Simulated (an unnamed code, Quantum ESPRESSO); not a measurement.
Consider SrO, space group P6_3/mmc.

```
Sr O
1.0
     4.18676    0.00000    0.00000
    -2.09338    3.62584    0.00000
     0.00000    0.00000    5.04634
Sr O
2 2
Direct
  0.33333 0.66667 0.93750
  0.66667 0.33333 0.43750
  0.33333 0.66667 0.43750
  0.66667 0.33333 0.93750
```

Method: DFT LDA, scalar-relativistic, plane waves, PseudoDojo norm-conserving pseudopotentials (unnamed code). Run with cutoff 1142.88 eV, 6×6×4 k-mesh, fixed occupations. Semilocal functionals usually give gaps that are too small, and light masses that are too light along with them. Spin–orbit coupling is left out, which can shift and split bands of the heavier elements.

Question: Predict the ε₀ (ions relaxed, fixed cell).

With one main axis (hexagonal system), two principal values must be equal and the third, along that axis, is free. Polar modes add to the electronic screening, so the static value lies above ε∞ (3.43 on average), here by 6.29. The principal values of the ε₀ (ions relaxed, fixed cell) are 7.22, 7.22 and 14.71.

ε₀ (ions relaxed, fixed cell):

```
 7.22  0.00  0.00
 0.00  7.22  0.00
 0.00  0.00 14.71
```

Wall times in the study that this comes from, which may hold more runs than are used here (LDA, SrO, 4 atoms), on shared hosts:

| program | run | k-mesh | cutoff | dense mesh | hardware | runs | wall time |
| --- | --- | --- | --- | --- | --- | --- | --- |
| unnamed code | SCF | 6×6×4 | 1142.9 eV | – | 4 threads of Arm Neoverse V2 | 2 | 1.7 to 2.1 s each |
| unnamed code | SCF, dense-mesh levels and bands, from a saved state | 6×6×4 | 1142.9 eV | 18×18×12 | 4 threads of Arm Neoverse V2 | 1 | 21 s |
| unnamed code | SCF and states at listed k-points, from a saved state | 6×6×4 | 1142.9 eV | – | 4 threads of Arm Neoverse V2 | 1 | 16 s |
| unnamed code | SCF and states at listed k-points | 6×6×4 | 1142.9 eV | – | 4 threads of Arm Neoverse V2 | 4 | 2.5 to 2.8 s each |
| unnamed code | relaxation of atoms and states at listed k-points | 6×6×4 | 1142.9 eV | – | 4 threads of Arm Neoverse V2 | 2 | 14 to 16 s each |
| unnamed code | DFPT phonons | 6×6×4 | 1142.9 eV | – | 4 threads of Arm Neoverse V2 | 1 | 69 s |

Each time is that of one step. Some steps read the files of earlier runs, which need not all be listed here.

[Launcher and loader lines and one remark on files are left out of these logs.]

[Logs are printed without paths, hosts, clocks, repeated set-up lines and the standing remarks that a program may print on its own settings, such as how far it seeks lower states.]

[Hosts, paths, dates, database ids (printed as entryN), source tags and the programs' standing remarks are cut or masked in the printed files.]

[This study's Quantum ESPRESSO runs used version 7.5.]
